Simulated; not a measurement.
**V_C-V_C in C (Fd-3m): charge-transition levels and formation energies**

Charge states of V_C-V_C in C (Fd-3m), set against the band edges. Model: a cell of 128 host atoms with 2 C taken out.

Calculated with an electronic-structure code; place-levels on PBEsol runs: charge-transition levels and formation energies with image-charge correction and potential alignment at the atomic sites; PAW set soft_1.

**Measured values to reproduce.**

For C, diamond (bulk crystal), “Fermi level pinning by defects can explain the large reported carbon 1s binding energy variations in diamond” (2019, arxiv:1902.02958) quotes earlier work: band gap (band gap, experimental literature value) 5.5 eV [literature value quoted in passing in the introduction; temperature not stated].

**1. Set-up**

The cell holds 126 atoms: 126 C. Cell: a = 10.052 Å, b = 10.052 Å, c = 10.052 Å, α = 60.0°, β = 60.0°, γ = 60.0°. It derives from C (space group Fd-3m). Nearest the centre at fractional (0.406, 0.531, 0.531): C54 at 1.94 Å, C53 at 1.94 Å, C84 at 1.94 Å, C83 at 1.94 Å, C77 at 1.94 Å, C60 at 1.94 Å, C76 at 2.63 Å, C55 at 2.63 Å.

Screening for the image-charge correction: ε∞ = 5.87, ε0 = 5.87, from a response run on this crystal (DFPT, PBEsol) at that run's own cell.

The cell's shortest repeat is 10.1 Å.

**2. What was run first**

A transition level is the Fermi level at which two charge states cost the same, so each charge needs its own total energy, at its own relaxed structure.

Each atom starts 0.05 Å or so off its site in a random direction: a symmetric start keeps its symmetry, and would miss off-centre moves and Jahn–Teller distortions. Forces are taken at one point at (¼, ¼, ¼). The cell holds 2 electrons more than the neutral one, with a uniform background that keeps it neutral on the whole.

The sampling was tested on the host first: at the k-points planned (1x1x1 shifted 0.25 0.25 0.25) its energy lies 0.034 eV an atom from the dense-mesh value, so the final energies take a denser sampling.

One of the inputs; charge, spin and start change from state to state.

qm2.relax/input.yaml reads:

```yaml
crystal:
  lattice:
    - [0.0, 1.77688093, 1.77688093]
    - [1.77688093, 0.0, 1.77688093]
    - [1.77688093, 1.77688093, 0.0]
  atoms:
    - { symbol: C, position: [0.0, 0.0, 0.0] }
    - { symbol: C, position: [0.25, 0.25, 0.25] }
  supercell: [4, 4, 4]
  defects: [{ vacancy: 84 }, { vacancy: 53 }]
total_charge: -2
basis:
  ecutwfc: 420
  xc_grid: 2
hamiltonian:
  xc: pbesol
  pseudopotentials: { kind: paw, paw: { folder: soft_1 }, xc_functional: pbe }
kpoints:
  mp_grid: { grid: [1, 1, 1], shift: [0.25, 0.25, 0.25] }
scf:
  occupations: { method: fixed }
  max_iter: 60
output:
  forces: true
  charged_corrections:
    epsilon: 5.87
    static_epsilon: 5.87
    defect_position: [0.40625, 0.53125, 0.53125]
relax:
  f_tol: 0.02
  max_steps: 80
  random_displacement: { amplitude: 0.05, seed: 41 }
checkpoint:
  write: "../qm2.relax.run"
  compress: false
  write_wavefunctions: true
  write_every: 100000
```

Launch:

```sh
$ dft run input.yaml --threads 4 --pin off --max-ram 15073MiB --backend cpu --events-out ev --progress --plain --runs-dir out
```

The relaxed structure is kept and the sampling changed to a 2×2×2 shifted mesh.

The run of this state that the levels use, under PBEsol:

qm2.point/input.yaml reads:

```yaml
crystal:
  checkpoint: "../qm2.relax.run"
  host: checkpoint
total_charge: -2
basis:
  ecutwfc: 420
  xc_grid: 2
hamiltonian:
  xc: pbesol
  pseudopotentials: { kind: paw, paw: { folder: soft_1 }, xc_functional: pbe }
kpoints:
  mp_grid: { grid: [2, 2, 2], shift: [0.5, 0.5, 0.5] }
scf:
  occupations: { method: fermi_dirac, width: 0.01 }
  max_iter: 60
output:
  forces: true
  eigenvalues: true
  charged_corrections:
    epsilon: 5.87
    static_epsilon: 5.87
    defect_position: [0.40625, 0.53125, 0.53125]
  eigenstates: { localisation: true }
  populations: true
checkpoint:
  read: "../qm2.relax.run"
  write: "../qm2.point.run"
  compress: false
  write_wavefunctions: false
  write_every: 100000
```

Relaxations under PBEsol at one point at (¼, ¼, ¼); times on 4 threads of Arm Neoverse V2, shared host:

```csv
charge,moment (μB),occupations,outcome,steps,largest displacement against the far atoms (Å),time
−2,0,fixed,converged,6,0.08,83 s
−2,2,fixed,converged,7,0.10,6.9 min
−1,1,fixed,converged,6,0.10,5 min
0,0,fixed,converged,8,0.11,2.4 min
0,2,fixed,converged,5,0.09,3.2 min
+1,1,fixed,converged,6,0.12,3.9 min
+2,0,fixed,converged,6,0.12,76 s
+2,2,fixed,converged,7,0.12,5 min
```

Single points under PBEsol at a 2×2×2 shifted mesh; times on 4 threads of Arm Neoverse V2, shared host:

```csv
charge,moment (μB),occupations,outcome,time
−2,0,fermi-dirac,converged,41 s
−2,2,fermi-dirac,converged,33 min
−1,1,fermi-dirac,converged,5.2 min
0,0,fermi-dirac,converged,1.9 min
0,2,fermi-dirac,converged,4.4 min
+1,1,fermi-dirac,converged,4.4 min
+2,0,fermi-dirac,converged,99 s
+2,2,fermi-dirac,converged,4 min
```

Distances (Å) from the ideal centre to the nearest atoms after relaxation with PBEsol:

```csv
charge,moment (μB),1.,2.,3.,4.,5.,6.
−2,0,C 1.98,C 2.00,C 2.00,C 2.00,C 2.01,C 2.01
−2,2,C 1.99,C 1.99,C 2.00,C 2.00,C 2.03,C 2.03
−1,1,C 2.00,C 2.00,C 2.01,C 2.01,C 2.01,C 2.03
0,0,C 1.99,C 2.00,C 2.02,C 2.03,C 2.03,C 2.03
0,2,C 2.02,C 2.02,C 2.02,C 2.02,C 2.02,C 2.03
+1,1,C 2.02,C 2.03,C 2.03,C 2.03,C 2.05,C 2.05
+2,0,C 2.05,C 2.05,C 2.05,C 2.06,C 2.06,C 2.06
+2,2,C 2.03,C 2.03,C 2.03,C 2.03,C 2.05,C 2.05
```

**3. place-levels, PBEsol**

A charged cell interacts with its images and the background, and its potential has another zero than the host's. place-levels removes the first by a point-charge model, screened by the static dielectric constant since the ions have relaxed around the charge, and the second by comparing potentials at atoms far from the defect.

The host is a run of the defect-free crystal in the same cutoffs, grids and k-points, so that basis and sampling errors cancel in part in the differences. The host is run in a cell of 2 atoms on a matching mesh. Its band edges are searched through the zone by a band path, so the gap is smaller than, or equal to, that on the mesh. Chemical potentials are energies per atom of C (diamond), run with the same functional and cutoff. Carbon is taken as diamond, which semilocal functionals can put about 0.1 eV an atom over graphite.

levels.point.yaml reads:

```yaml
host:
  run: host.point.run
states: [qm2.point.run, qm2_M2.point.run, qm1_M1.point.run, q0.point.run, q0_M2.point.run, qp1_M1.point.run, qp2.point.run, qp2_M2.point.run]
geometry_from:
  qm2.point.run: qm2.relax.run
  qm2_M2.point.run: qm2_M2.relax.run
  qm1_M1.point.run: qm1_M1.relax.run
  q0.point.run: q0.relax.run
  q0_M2.point.run: q0_M2.relax.run
  qp1_M1.point.run: qp1_M1.relax.run
  qp2.point.run: qp2.relax.run
  qp2_M2.point.run: qp2_M2.relax.run
  host.point.run: host.relax.run
chemical_potentials:
  C:
    energy: -246.668769
    dataset: "<sha256 of the dataset>"
epsilon: 5.87
static_epsilon: 5.87
vertical:
  - { from: qm2.point.run, to: qm2.point_neutral.run }
  - { from: qm2_M2.point.run, to: qm2_M2.point_neutral.run }
  - { from: qm1_M1.point.run, to: qm1_M1.point_neutral.run }
  - { from: qp1_M1.point.run, to: qp1_M1.point_neutral.run }
  - { from: qp2.point.run, to: qp2.point_neutral.run }
  - { from: qp2_M2.point.run, to: qp2_M2.point_neutral.run }
```

Launch:

```sh
$ dft place-levels levels.point.yaml -- --threads 4 --pin off --max-ram 15073MiB
```

Numbers of over 12 decimals in the logs are rounded to 6 here.

The log of the run:

```text
[... repeated set-up lines and file paths are left out, and long positions are rounded to six places ...]
(+2/+1) 0.000 eV above the valence edge (-0.274 eV without the band-filling correction), 4.020 eV under the conduction edge
(+1/0) 0.680 eV above the valence edge, 3.340 eV under the conduction edge
(0/-1) 1.831 eV above the valence edge, 2.189 eV under the conduction edge
(-1/-2) 2.981 eV above the valence edge, 1.039 eV under the conduction edge
formation energy of charge +2: +8.666 eV with the Fermi level at the valence edge
formation energy of charge +1: +8.666 eV with the Fermi level at the valence edge
formation energy of charge 0: +9.346 eV with the Fermi level at the valence edge
formation energy of charge -1: +11.177 eV with the Fermi level at the valence edge
formation energy of charge -2: +14.158 eV with the Fermi level at the valence edge
vertical -2 to 0: no energy, since no alignment is typed
  the change from vertical[0].from (qm2.point.run) to vertical[0].to (qm2.point_neutral.run): by its potential at epsilon 5.87 it stands at 0.407 0.531 0.531, with an rms radius of about 2.5 Å (1.5 1.4 1.4 Å across the planes of the cell's vectors); [...]
vertical -2 to 0: no energy, since no alignment is typed
  the change from vertical[1].from (qm2_M2.point.run) to vertical[1].to (qm2_M2.point_neutral.run): by its potential at epsilon 5.87 it stands at 0.403 0.531 0.531, with an rms radius of about 2.5 Å (1.6 1.4 1.4 Å across the planes of the cell's vectors); [...]
vertical -1 to 0: no energy, since no alignment is typed
  the change from vertical[2].from (qm1_M1.point.run) to vertical[2].to (qm1_M1.point_neutral.run): by its potential at epsilon 5.87 it stands at 0.450 0.524 0.524, with an rms radius of about 2.5 Å (1.6 1.4 1.4 Å across the planes of the cell's vectors); [...]
vertical +1 to 0: no energy, since no alignment is typed
  the change from vertical[3].from (qp1_M1.point.run) to vertical[3].to (qp1_M1.point_neutral.run): by its potential at epsilon 5.87 it stands at 0.406 0.531 0.531, with an rms radius of about 2.6 Å (1.6 1.5 1.5 Å across the planes of the cell's vectors); [...]
vertical +2 to 0: no energy, since no alignment is typed
  the change from vertical[4].from (qp2.point.run) to vertical[4].to (qp2.point_neutral.run): by its potential at epsilon 5.87 it stands at 0.407 0.531 0.531, with an rms radius of about 2.7 Å (1.6 1.5 1.5 Å across the planes of the cell's vectors); [...]
vertical +2 to 0: no energy, since no alignment is typed
  the change from vertical[5].from (qp2_M2.point.run) to vertical[5].to (qp2_M2.point_neutral.run): by its potential at epsilon 5.87 it stands at 0.406 0.531 0.531, with an rms radius of about 3.4 Å (2.0 1.9 1.9 Å across the planes of the cell's vectors); [...]
  edges by pbesol, gap 4.020 eV; the host is sampled to repeats of 20.10 Å
  the defect's cells are sampled to repeats of 20.10 Å, like sampling
  charge +2: -31098.3927 eV with its correction of +0.581 eV, at epsilon 5.87, aligned at sites: -0.5007 eV, mean over 42 atomic sites at or beyond 5.03 Å from the defect at [0.4063, 0.5313, 0.5313], with +0.000000 for the charge's moments and without [...]
  charge +1: -31085.1325 eV with its correction of -0.035 eV, at epsilon 5.87, aligned at sites: -0.4306 eV, mean over 42 atomic sites at or beyond 5.03 Å from the defect at [0.4063, 0.5313, 0.5313], with +0.000000 for the charge's moments and without [...]
  charge 0: +0.000 eV for its dipole among its images, +0.000 omitted
  states[4] (q0_M2.point.run): levels filled in part (TS 0.005 eV): its energy is of no whole electron's
  charge -1: -31055.5541 eV with its correction of +0.711 eV, at epsilon 5.87, aligned at sites: -0.3152 eV, mean over 42 atomic sites at or beyond 5.03 Å from the defect at [0.4063, 0.5313, 0.5313], with -0.000183 for the charge's moments and without [...]
  charge -2: -31039.0392 eV with its correction of +2.122 eV, at epsilon 5.87, aligned at sites: -0.2697 eV, mean over 42 atomic sites at or beyond 5.03 Å from the defect at [0.4063, 0.5313, 0.5313], with +0.000000 for the charge's moments and without [...]
  states[0] (qm2.point.run): levels filled in part (TS 0.001 eV): its energy is of no whole electron's
  charge +2: states[7] (qp2_M2.point.run) stands 0.960 eV higher, with a moment of 2.00 μB against 0.00
  states[7] (qp2_M2.point.run): levels filled in part (TS 0.001 eV): its energy is of no whole electron's
  charge 0: states[3] (q0.point.run) stands 0.139 eV higher, with a moment of 0.00 μB against 2.00
  states[3] (q0.point.run): levels filled in part (TS 0.007 eV): its energy is of no whole electron's
  charge -2: states[1] (qm2_M2.point.run) stands 0.114 eV higher, with a moment of 2.00 μB against 0.00
  states[1] (qm2_M2.point.run): levels filled in part (TS 0.002 eV): its energy is of no whole electron's
  of states[6] (qp2.point.run): it parts from the run at its places by a charge that spreads by about 1.6 Å along one vector (1.4 Å or more is wide), by its potential at epsilon 5.87, taken for that of held ions (one typed too small widens it), where the cell [...]
  of states[5] (qp1_M1.point.run): it parts from the run at its places by a charge that spreads by about 1.6 Å along one vector (1.4 Å or more is wide), by its potential at epsilon 5.87, taken for that of held ions (one typed too small widens it), where the [...]
  of states[2] (qm1_M1.point.run): it parts from the run at its places by a charge that spreads by about 1.6 Å along one vector (1.4 Å or more is wide), by its potential at epsilon 5.87, taken for that of held ions (one typed too small widens it), where the [...]
  of states[0] (qm2.point.run): it parts from the run at its places by a charge that spreads by about 1.5 Å along one vector (1.4 Å or more is wide), by its potential at epsilon 5.87, taken for that of held ions (one typed too small widens it), where the cell [...]
  of states[7] (qp2_M2.point.run): it parts from the run at its places by a charge that spreads by about 2 Å along one vector (1.4 Å or more is wide), by its potential at epsilon 5.87, taken for that of held ions (one typed too small widens it), where the [...]
  of states[1] (qm2_M2.point.run): it parts from the run at its places by a charge that spreads by about 1.6 Å along one vector (1.4 Å or more is wide), by its potential at epsilon 5.87, taken for that of held ions (one typed too small widens it), where the [...]
  vertical[0].from (qm2.point.run): levels filled in part (TS 0.001 eV): its energy is of no whole electron's
  of vertical[0].from (qm2.point.run): it parts from the run at its places by a charge that spreads by about 1.5 Å along one vector (1.4 Å or more is wide), by its potential at epsilon 5.87, taken for that of held ions (one typed too small widens it), where [...]
  vertical[0].to (qm2.point_neutral.run): levels filled in part (TS 0.011 eV): its energy is of no whole electron's
  vertical[1].from (qm2_M2.point.run): levels filled in part (TS 0.002 eV): its energy is of no whole electron's
  of vertical[1].from (qm2_M2.point.run): stability_check_not_made; [...]
  vertical[1].to (qm2_M2.point_neutral.run): levels filled in part (TS 0.011 eV): its energy is of no whole electron's
  of vertical[2].from (qm1_M1.point.run): its moments are held at its close (magnetization.spin_locking), by a field of 0.043 eV a Bohr magneton, and its energy and levels are of the state that this holds: a run that lets them go can end lower; [...]
  vertical[2].to (qm1_M1.point_neutral.run): levels filled in part (TS 0.009 eV): its energy is of no whole electron's
  of vertical[3].from (qp1_M1.point.run): it parts from the run at its places by a charge that spreads by about 1.6 Å along one vector (1.4 Å or more is wide), by its potential at epsilon 5.87, taken for that of held ions (one typed too small widens it), [...]
  vertical[3].to (qp1_M1.point_neutral.run): levels filled in part (TS 0.009 eV): its energy is of no whole electron's
  of vertical[4].from (qp2.point.run): it parts from the run at its places by a charge that spreads by about 1.6 Å along one vector (1.4 Å or more is wide), by its potential at epsilon 5.87, taken for that of held ions (one typed too small widens it), where [...]
  vertical[4].to (qp2.point_neutral.run): levels filled in part (TS 0.011 eV): its energy is of no whole electron's
  vertical[5].from (qp2_M2.point.run): levels filled in part (TS 0.001 eV): its energy is of no whole electron's
  of vertical[5].from (qp2_M2.point.run): its moments are held at its close (magnetization.spin_locking), by a field of 0.567 eV a Bohr magneton, and its energy and levels are of the state that this holds: a run that lets them go can end lower; [...]
  vertical[5].to (qp2_M2.point_neutral.run): levels filled in part (TS 0.009 eV): its energy is of no whole electron's
```

Elapsed: 1.2 s, on 4 threads of Arm Neoverse V2, shared host.

(Continued in part 2 of 2.)

[Logs are printed without paths, hosts, clocks, repeated set-up lines and the standing remarks that a program may print on its own settings, such as how far it seeks lower states.]

[Hosts, paths, dates, database ids (printed as entryN), source tags and the programs' standing remarks are cut or masked in the printed files.]

[Where a table of states has a column of steps, it counts the stored structures, which are thinned; the runs took as many ionic steps or more.]

[A defect's name tells the site on which it was built; relaxed atoms can leave that site.]

[For some hosts the program warned that the k-mesh of the response run may be too coarse for force constants and the static dielectric constant; such warnings are not shown here.]
